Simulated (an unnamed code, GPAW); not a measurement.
# BaCa2As2 (model structure): optical spectrum from first principles, part 3 of 3

Wanted: where BaCa2As2 (model structure) starts to absorb, how strongly, and its refractive index. The structure is a model built here, which may or may not match a known phase. It was built so: All Mg replaced by Ca and P replaced by As in the P-3m1 structure of BaMg2P2. The cell is first relaxed with the unnamed code.

GPAW 26.7.0; DFT, LDA, plane-wave PAW (GPAW data sets), scalar-relativistic, RPA, optical limit.

So far. Step 3 (Ground state): There is a gap, 1.27 eV on this mesh (points off the mesh can give less), so no carriers' term is needed.

### 5. Dielectric function, RPA (continued)

The Im ε has structure finer than the step of the table below, so its rows give means over 1 eV, whole bins alone (the curve runs from 0 to 19.7 eV). Peaks (eV: height): E ∥ x 1.7: 3.89, 4.0: 7.05, 5.7: 8.30; E ∥ z 3.2: 10.9, 4.3: 9.00.

Sum at mesh points, not converged in k; values under the direct gap are tails of Lorentzian lines. The Im ε by photon energy; means over each step:

| photon energy (eV) | E ∥ x | E ∥ z |
| --- | --- | --- |
| 1 | 0.785 | 0.178 |
| 2 | 3.42 | 2.95 |
| 3 | 5.15 | 8.46 |
| 4 | 6.11 | 7.47 |
| 5 | 6.47 | 5.79 |
| 6 | 6.77 | 4.26 |
| 7 | 3.69 | 3.00 |
| 8 | 1.65 | 1.80 |
| 9 | 1.25 | 1.79 |
| 10 | 1.26 | 1.33 |
| 11 | 0.853 | 0.902 |
| 12 | 0.617 | 0.666 |
| 13 | 0.595 | 0.692 |
| 14 | 0.659 | 0.542 |
| 15 | 0.735 | 0.630 |
| 16 | 0.581 | 0.573 |
| 17 | 0.489 | 0.475 |
| 18 | 0.487 | 0.382 |
| 19 | 0.548 | 0.426 |

The reflectivity at normal incidence has structure finer than the step of the table below, so its rows give means over 0.5 eV, whole bins alone (the curve runs from 0 to 19.7 eV). Peaks (eV: height): E ∥ x 7.50: 53.5, 8.45: 38.3; E ∥ z 3.18: 38.3, 4.33: 38.2, 5.32: 35.3, 7.10: 36.6, 9.42: 24.9.

Sum at mesh points, not converged in k. Reflectivity at normal incidence against photon energy; means over each step:

| photon energy (eV) | E ∥ x (%) | E ∥ z (%) |
| --- | --- | --- |
| 0.5 | 21.5 | 21.4 |
| 1.0 | 23.6 | 22.6 |
| 1.5 | 25.6 | 25.4 |
| 2.0 | 24.0 | 29.1 |
| 2.5 | 25.9 | 30.9 |
| 3.0 | 26.6 | 36.4 |
| 3.5 | 25.9 | 31.4 |
| 4.0 | 28.0 | 31.6 |
| 4.5 | 28.6 | 34.8 |
| 5.0 | 28.4 | 31.6 |
| 5.5 | 32.4 | 32.5 |
| 6.0 | 40.1 | 30.1 |
| 6.5 | 40.8 | 31.7 |
| 7.0 | 40.3 | 35.2 |
| 7.5 | 48.2 | 32.3 |
| 8.0 | 35.3 | 22.4 |
| 8.5 | 33.9 | 20.6 |
| 9.0 | 22.5 | 19.4 |
| 9.5 | 19.7 | 23.8 |
| 10.0 | 20.3 | 22.6 |
| 10.5 | 21.8 | 21.2 |
| 11.0 | 19.7 | 20.8 |
| 11.5 | 15.5 | 15.2 |
| 12.0 | 9.83 | 10.7 |
| 12.5 | 7.17 | 7.46 |
| 13.0 | 5.49 | 8.25 |
| 13.5 | 4.41 | 6.92 |
| 14.0 | 4.11 | 4.82 |
| 14.5 | 4.58 | 3.63 |
| 15.0 | 6.10 | 4.37 |
| 15.5 | 5.57 | 4.63 |
| 16.0 | 5.14 | 3.84 |
| 16.5 | 3.95 | 4.45 |
| 17.0 | 2.88 | 4.09 |
| 17.5 | 2.85 | 2.57 |
| 18.0 | 2.63 | 1.38 |
| 18.5 | 2.24 | 1.99 |
| 19.0 | 2.30 | 1.56 |

The Im ε, E ∥ x has structure finer than the step of the table below, so its rows give means over 0.5 eV, whole bins alone (the curve runs from 0 to 19.7 eV). Peaks (eV: height): without local fields 1.70: 5.19, 2.43: 7.82, 3.30: 8.55, 3.94: 9.70, 4.33: 9.30; with local fields 1.70: 3.89, 3.98: 7.05, 5.71: 8.30.

Sum at mesh points, not converged in k; values under the direct gap are tails of Lorentzian lines. Im ε, E ∥ x against photon energy; means over each step:

| photon energy (eV) | without local fields | with local fields |
| --- | --- | --- |
| 0.5 | 0.124 | 0.0900 |
| 1.0 | 0.656 | 0.490 |
| 1.5 | 3.62 | 2.68 |
| 2.0 | 4.30 | 2.88 |
| 2.5 | 6.74 | 4.46 |
| 3.0 | 7.66 | 5.26 |
| 3.5 | 7.67 | 5.48 |
| 4.0 | 8.71 | 6.34 |
| 4.5 | 8.67 | 6.52 |
| 5.0 | 8.04 | 6.29 |
| 5.5 | 8.37 | 7.32 |
| 6.0 | 6.41 | 7.12 |
| 6.5 | 4.11 | 4.64 |
| 7.0 | 3.28 | 3.77 |
| 7.5 | 1.90 | 2.35 |
| 8.0 | 1.57 | 1.67 |
| 8.5 | 1.31 | 1.33 |
| 9.0 | 1.50 | 1.33 |
| 9.5 | 1.44 | 1.24 |
| 10.0 | 1.42 | 1.32 |
| 10.5 | 1.06 | 1.09 |
| 11.0 | 0.808 | 0.821 |
| 11.5 | 0.695 | 0.672 |
| 12.0 | 0.697 | 0.629 |
| 12.5 | 0.594 | 0.585 |
| 13.0 | 0.555 | 0.607 |
| 13.5 | 0.689 | 0.593 |
| 14.0 | 1.00 | 0.662 |
| 14.5 | 1.03 | 0.715 |
| 15.0 | 0.809 | 0.789 |
| 15.5 | 0.522 | 0.638 |
| 16.0 | 0.641 | 0.591 |
| 16.5 | 0.722 | 0.497 |
| 17.0 | 0.981 | 0.480 |
| 17.5 | 1.28 | 0.496 |
| 18.0 | 1.04 | 0.496 |
| 18.5 | 0.708 | 0.470 |
| 19.0 | 0.510 | 0.543 |

The loss function −Im 1/ε at q → 0 has structure finer than the step of the table below, so its rows give means over 1 eV, whole bins alone (the curve runs from 0 to 19.7 eV). Peaks (eV: height): E ∥ x 11.7: 1.54, 15.2: 1.07; E ∥ z 11.4: 1.61, 13.4: 1.25, 16.7: 1.04.

Sum at mesh points, not converged in k; values under the direct gap are tails of Lorentzian lines. Loss function −Im 1/ε at q → 0 against energy loss; means over each step:

| energy loss (eV) | E ∥ x | E ∥ z |
| --- | --- | --- |
| 1 | 0.00998 | 0.00263 |
| 2 | 0.0462 | 0.0256 |
| 3 | 0.0766 | 0.0704 |
| 4 | 0.102 | 0.116 |
| 5 | 0.130 | 0.173 |
| 6 | 0.142 | 0.233 |
| 7 | 0.212 | 0.305 |
| 8 | 0.417 | 0.530 |
| 9 | 0.743 | 0.555 |
| 10 | 0.787 | 0.735 |
| 11 | 1.18 | 1.13 |
| 12 | 1.37 | 1.27 |
| 13 | 1.01 | 1.13 |
| 14 | 0.784 | 0.966 |
| 15 | 0.866 | 0.826 |
| 16 | 0.953 | 0.843 |
| 17 | 0.767 | 0.902 |
| 18 | 0.686 | 0.546 |
| 19 | 0.620 | 0.541 |

Optical constants at common wavelengths, from n + ik = √ε:

| wavelength (nm) | n x | k x | R (%) x | 1/α x | n z | k z | R (%) z | 1/α z |
| --- | --- | --- | --- | --- | --- | --- | --- | --- |
| 800 | 2.99 | 0.485 | 26.0 | 131 nm | 3.05 | 0.088 | 25.6 | 720 nm |
| 532 | 2.98 | 0.761 | 27.4 | 56 nm | 3.21 | 0.633 | 29.2 | 67 nm |
| 405 | 2.71 | 0.953 | 26.2 | 34 nm | 3.12 | 1.667 | 36.8 | 19 nm |
| 365 | 2.55 | 1.143 | 26.6 | 25 nm | 2.31 | 1.632 | 32.2 | 18 nm |
| 308 | 2.44 | 1.395 | 29.2 | 18 nm | 2.33 | 1.592 | 31.6 | 15 nm |
| 248 | 2.15 | 1.410 | 27.8 | 14 nm | 1.76 | 1.519 | 29.1 | 13 nm |
| 193 | 1.26 | 1.879 | 41.7 | 8.2 nm | 1.21 | 1.512 | 32.5 | 10 nm |

Below the direct gap, k and the depth come from the tails of the Lorentzian lines, not from transitions.

Rows near the edge hang on the gap, which this functional as a rule makes too small, and phonon-assisted absorption is left out.

### 6. What came out

```yaml
electronic_dielectric_constant_eps_infinity_mean_over_x_y_and_z_by_symmetry_where_fewer_were_run_rpa: 7.22
centre_of_weight_of_the_strongest_loss_peak_in_the_window_first_axis: 12.6 eV
```

**Reading.** At this level (LDA, RPA) BaCa2As2 has a mean ε∞ = 7.22 and n = 2.79 at 1550 nm (E ∥ x). The cell shrank by 13.3 % in volume. On the mesh the gap is 1.27 eV and the least direct gap 1.31 eV. Local fields change the static value along x from 8.93 to 7.21 (-19 %). The static values by axis are 7.21 (x), 7.25 (z). Excitons and phonon-assisted transitions are missing; LDA gaps are as a rule too small, which pulls the onset down and ε∞ up. Spin-orbit coupling is left out although heavy atoms are present. The curves end at 20 eV, about where the summed bands run out. The sum runs over mesh points 0.25 Å⁻¹ apart with no interpolation, so peaks are partly noise of the mesh and static values carry its error.

Wall times in the study that this comes from, which may hold more runs than are used here (LDA, BaCa2As2, 5 atoms), all on 1 thread of Intel Xeon Platinum 8488C (Sapphire Rapids), shared host:

| program | run | k-mesh | cutoff | local-field cutoff | wall time |
| --- | --- | --- | --- | --- | --- |
| unnamed code | cell relaxation | 5×5×3 | 420 eV | – | 20 s |

Each time is that of one step. Some steps read the files of earlier runs, which need not all be listed here.

[Machine, clock and banner lines and Python warnings are left out of the logs.]

[Logs are printed without paths, hosts, clocks, repeated set-up lines and the standing remarks that a program may print on its own settings, such as how far it seeks lower states.]

[Hosts, paths, dates, database ids (printed as entryN), source tags and the programs' standing remarks are cut or masked in the printed files.]
